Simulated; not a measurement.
# H_O in Al2O3 (R-3c), charge 0, part 2 of 2

Wanted: the geometry of H_O at charge 0 in Al2O3 (R-3c), and the states that it brings. We take a cell of 80 host atoms with 1 O taken out and 1 H put in.

Plane-wave PAW DFT, PBEsol; relaxation and single points of a defect supercell.

So far: The structure; Relaxing the atoms, PBEsol.

## 3. Levels and charges at this geometry

Level of this step: plane-wave PAW DFT, PBEsol; single point of a neutral defect supercell on the structure relaxed with PBEsol; PAW set soft_1.

Defect states can disperse in a cell of this size, so the energy is taken again at a 2×2×2 shifted mesh, on the relaxed structure. This run also reports how far each state near the gap is spread, and the spin density at the nuclei.

The sampling is now a 2×2×2 shifted mesh.

The input, q0_M1.point/input.yaml:

```yaml
crystal:
  checkpoint: "../q0_M1.relax.run"
  host: checkpoint
basis:
  ecutwfc: 420
  xc_grid: 2
hamiltonian:
  xc: pbesol
  pseudopotentials: { kind: paw, paw: { folder: soft_1 }, xc_functional: pbe }
kpoints:
  mp_grid: { grid: [2, 2, 2], shift: [0.5, 0.5, 0.5] }
magnetization:
  spin_polarized: true
  initial_magnetization: 1
  spin_locking: { lock_magnetization: hard }
scf:
  occupations: { method: fermi_dirac, width: 0.01 }
  max_iter: 100
output:
  forces: true
  eigenvalues: true
  charged_corrections:
    epsilon: [3.29, 3.29, 3.26]
    static_epsilon: [9.66, 9.66, 11.75]
    defect_position: [0.625, 0.277916, 0.472084]
  eigenstates: { localisation: true }
  populations: true
  efg: {}
checkpoint:
  read: "../q0_M1.relax.run"
  write: "../q0_M1.point.run"
  compress: false
  write_wavefunctions: false
  write_every: 100000
```

Started as:

```
$ dft run input.yaml --threads 4 --pin off --max-ram 7536MiB --backend cpu --events-out ev --progress --plain --runs-dir out
```

Numbers of over 12 decimals in the logs are rounded to 6 here.

The program printed:

```text
[...]
crystal.checkpoint: the structure is that of <dir>, a `relax` run, at its step 8: its result, under pbesol at a charge of 0 e; 80 atoms read, 0 with a starting moment; crystal.structure_sha256 for this input is
[...]
Crystal: 80 atoms, lattice volume = 684.717 Å³
Basis set: ecut = 420 eV, 13355 PW (Γ), exchange–correlation on 144×144×144 points (8 copies of the dense FFT grid, shifted against one another)
Bands: 270, of which v1, the nominal top of the filled ones, is band 190 counted from 1 (189 counted from 0)
Symmetry: 1 space group operations
[...]
k-points: 4 of 8 (time reversal used)
[...]
Stability of the state it starts from, as read at its close in the collinear treatment: not read negative (Ritz values of 1 − χ₀K, real part plus size of imaginary part, from 1.1 to 1.2, by its mixing steps under no symmetry); [...]
Starting moments: Σ|m| = 1 μB on 80 of 80 sites; this step starts from the density that it was given
[...]
iter 1 solved again at ethr=6.24e-7 eV; its pass at ethr=3.10e-3 eV (dr2=2.36e-3 eV) is discarded
[...]
SCF iter   7: F=-43280.302253 eV  HF=-43280.302253 eV  |F-HF|=4.22e-9  |Δ(HF+E_count)|=   1.91e-8  Δρ=6.54e-7 (↑6.54e-7 ↓6.08e-7)  dr2=7.47e-9  dr2_m=1.35e-10  M=1.000 μB ∫|m|=1.042 μB  ethr=1.09e-11  ⟨swp⟩=3.4  Hψ=4849  notcnv=0
SCF 1 converged in 7 iterations: F = -43280.302253 eV  dr2 = 7.47e-9
[...]
SCF converged after 7 iterations
[...]
Magnetization: 1.0000 μB (190.0000 up, 189.0000 down)
Absolute magnetization: 1.0452 μB (∫|ρ↑−ρ↓|, with the PAW one-centre terms)
[...]
Per-site moments (μB) at R_I (Å): [(0.000256172, 0.760459), (0.064728, 0.772788), (0.000263373, 0.766374), [... 77 left out ...]
Free energy (F): -43280.302253 eV
[...]
Internal energy: -43280.302253 eV  (E = F + TS)
E sigma→0 (E₀):  -43280.302253 eV
Fermi energy:    13.203443 (↑ 13.343010, ↓ 10.524626) eV
[...]
--- Forces (eV/Å), atoms counted from 1 ---
  atom   1  Al     0.00237818    -0.00291830     0.01693457
  atom   2  Al     0.03715151    -0.03171143     0.04868124
  [... 13 atoms left out ...]
  atom  16  O      0.00670562    -0.04244081    -0.01460325
  [... 24 atoms left out ...]
  atom  41  Al     0.01712302    -0.01971115    -0.01326575
  [... 3 atoms left out ...]
  atom  45  O     -0.00602464    -0.00241931    -0.00258329
  [... 3 atoms left out ...]
  atom  49  H      0.00036285     0.01703822    -0.05233679
  [... 3 atoms left out ...]
  atom  53  Al    -0.04125232     0.02097155     0.06046933
  atom  54  Al    -0.00221885     0.02371887    -0.02669592
  [... 2 atoms left out ...]
  atom  57  O     -0.00564000    -0.00183123     0.01132794
  atom  58  O      0.00810127    -0.00193661     0.03070720
  [... 21 atoms left out ...]
  atom  80  O      0.01872971    -0.01548814    -0.00641153
  max |Σ_I F_I| component: 1.33e-5 eV/Å
--- PAW observables at the nuclei: V_zz in 10²¹ V/m², potentials from the cell's mean, atoms counted from 1 ---
  [... 2 lines on atoms farther from the defect left out ...]
  atom   2  Al V_zz =    -1.263701   η = 0.8862   by run symmetry: allowed
            electrostatic potential = -1231.876960 V   contact ρ = 10084.865468 e/Å³   contact ρ_s (e/Å³): all electrons +4.903202, valence +4.998501
  [... 26 lines on atoms farther from the defect left out ...]
  atom  16  O  V_zz =    -3.995714   η = 0.3805   by run symmetry: allowed
[...]
atom  41  Al V_zz =    -1.583356   η = 0.4237   by run symmetry: allowed
[...]
atom  45  O  V_zz =    -3.657390   η = 0.5112   by run symmetry: allowed
[...]
atom  49  H  V_zz =    +0.701877   η = 0.3349   by run symmetry: allowed
[...]
atom  53  Al V_zz =    +1.224949   η = 0.4433   by run symmetry: allowed
[...]
atom  54  Al V_zz =    +1.258299   η = 0.1524   by run symmetry: allowed
[...]
atom  57  O  V_zz =    -3.728778   η = 0.5106   by run symmetry: allowed
[...]
atom  58  O  V_zz =    -3.282689   η = 0.2276   by run symmetry: allowed
[...]
atom  80  O  V_zz =    -4.027671   η = 0.3223   by run symmetry: allowed
[...]
--- Band table (eV; the first three rows and the last of 8) ---
[...]
[... further k-points left out ...]
--- Löwdin populations: 80 sites ---
  site symbol       q [e]    m [muB]
     0     Al      1.7431     0.0010
     1     Al      1.9906     0.3526
  [... 13 atoms left out ...]
    15      O      6.7662     0.0183
  [... 24 atoms left out ...]
    40     Al      1.8779     0.1047
  [... 3 atoms left out ...]
    44      O      6.7716     0.0084
  [... 3 atoms left out ...]
    48      H      1.1806     0.0096
  [... 3 atoms left out ...]
    52     Al      1.8682     0.1785
    53     Al      1.7990     0.0274
  [... 2 atoms left out ...]
    56      O      6.7721     0.0003
    57      O      6.7818     0.0275
  [... 21 atoms left out ...]
    79      O      6.7690     0.0013
  spilling = 0.008003 (of n_electrons = 379.000000)
```

The job ended after 2.5 min (4 threads of Arm Neoverse V1, shared host; peak memory 3.9 GiB).

In the SCF lines HF is the Harris–Foulkes energy and dr2 the Hartree energy of the density residual, in eV; the loop may stop once dr2 is under the threshold and the program's other checks hold. Hψ counts applications of the Hamiltonian.

Under PBEsol at a 2×2×2 shifted mesh the largest force component on this structure is 0.06 eV/Å.

States next to the filling edge at the first k-point, on the run's own zero (eigenstates.tsv). The participation number counts the atoms that a state is spread over, of 80; bands count from 0.

```
spin  band  energy (eV)  occupation  participation  largest share on  share
down   183        7.147        1.00           40.1               O17   0.06
down   184        7.152        1.00           37.3               O25   0.05
down   185        7.167        1.00           43.4                O5   0.04
down   186        7.294        1.00           42.7               H49   0.05
down   187        7.333        1.00           50.1               O48   0.03
down   188        7.377        1.00           24.4               H49   0.14
down   189       13.633        0.00           29.1               H49   0.10
down   190       14.149        0.00           24.8               H49   0.12
down   191       14.822        0.00           10.6               H49   0.23
down   192       15.115        0.00           27.1               H49   0.13
down   193       15.571        0.00           43.5               H49   0.10
  up   184        7.142        1.00           35.9               O17   0.06
  up   185        7.158        1.00           43.6                O5   0.05
  up   186        7.245        1.00           35.8               H49   0.08
  up   187        7.325        1.00           45.4               O58   0.05
  up   188        7.331        1.00           45.9               O18   0.05
  up   189       12.754        1.00            8.2               H49   0.22
  up   190       13.913        0.00           78.2               H49   0.02
  up   191       14.579        0.00           10.3               H49   0.24
  up   192       14.871        0.00           17.3               H49   0.18
  up   193       15.457        0.00           67.9               H49   0.05
  up   194       16.333        0.00           75.8              Al12   0.02
```

Under PBEsol at the first k-point of a 2×2×2 shifted mesh, the highest filled state is spin up, spread over 8 of 80 atoms, and the lowest empty one, 0.88 eV above it, is spin down, spread over 29 of 80 atoms.

Löwdin populations of the atoms near the centre, and their excess over far atoms of the same element, which can also hold differences between inequivalent host sites (the log counts sites from 0):

```
atom  distance from the centre (Å)  electrons  excess
 H49                          0.34      1.181       -
 Al2                          1.91      1.991   0.244
Al41                          1.97      1.878   0.132
Al54                          1.99      1.799   0.053
Al53                          2.01      1.868   0.122
 O80                          2.47      6.769  -0.004
 O16                          2.49      6.766  -0.007
 O57                          2.68      6.772  -0.001
```

The largest moments in the atoms' spheres: Al2 0.06, O18 0.06, H49 0.05, Al53 0.03, O58 0.03, O20 0.02 μB.

Contact couplings A = (2/3) μ0 ge μB gN μN ρs / (2S h), for each element's most abundant magnetic isotope:

```
atom  isotope  distance from the centre (Å)  contact spin density (e/Å³)  A (MHz)
 Al2     27Al                          1.91                         4.90    846.9
Al41     27Al                          1.97                         1.86    320.8
Al53     27Al                          2.01                         1.80    311.1
 O18      17O                          2.77                         1.51   -135.4
 O58      17O                          2.71                        0.596    -53.5
 O20      17O                          2.93                        0.555    -49.8
Al54     27Al                          1.99                        0.282     48.7
Al14     27Al                          4.39                        0.262     45.3
 H49       1H                          0.34                       0.0667     44.2
 O47      17O                          2.76                        0.430    -38.6
```

From the caveats of place-levels on the PBEsol run of this state at a 2×2×2 shifted mesh, each cut to its opening words:

- charge 0 (1 μB): its displacements don't fall off away from the defect: farther atoms stand 0.014 Å off the host's places

## 4. Results

| Quantity | Value |
| --- | --- |
| charge | 0 |
| total moment | 1.00 μB, locked in the input |
| energy gained in the first finished relaxation of this state as set up | 2.26 eV, from the randomly displaced start |
| largest displacement from the ideal sites | 0.35 Å |
| neighbours of H49 | Al 1.68, Al 1.85, Al 2.19, Al 2.24, O 2.39, O 2.42 Å |
| move of H49 off its site | 0.35 Å |
| highest filled state at the first k-point | spin up, spread over 8 of 80 atoms |
| lowest empty state at the first k-point | 0.88 eV above it, spin down, spread over 29 of 80 atoms |
| largest contact hyperfine coupling | 847 MHz (27Al, Al2) |

In words: At charge 0 the cell relaxes by 2.26 eV from its start (a figure that depends in part on that start) in its first finished relaxation; after the last one (PBEsol) atoms stand up to 0.35 Å from the ideal sites; at the first k-point the highest filled state is spread over 8 of 80 atoms and the lowest empty one lies 0.88 eV above it. place-levels (PBEsol) holds charge 0 at 1 μB, and puts (+1/0) at 5.76 eV and (0/−1) at 5.95 eV above the valence top, with a gap of 6.04 eV. The energy fell by 2.263 eV from the randomly displaced start; against the sites as typed, H49 ends farthest off, by 0.35 Å, once the mean shift is taken out. Limits: PBEsol makes the gap too small and tends to spread out bound carriers.

[Logs are printed without paths, hosts, clocks, repeated set-up lines and the standing remarks that a program may print on its own settings, such as how far it seeks lower states.]

[Hosts, paths, dates, database ids (printed as entryN), source tags and the programs' standing remarks are cut or masked in the printed files.]

[A defect's name tells the site on which it was built; relaxed atoms can leave that site.]

[For some hosts the program warned that the k-mesh of the response run may be too coarse for force constants and the static dielectric constant; such warnings are not shown here.]
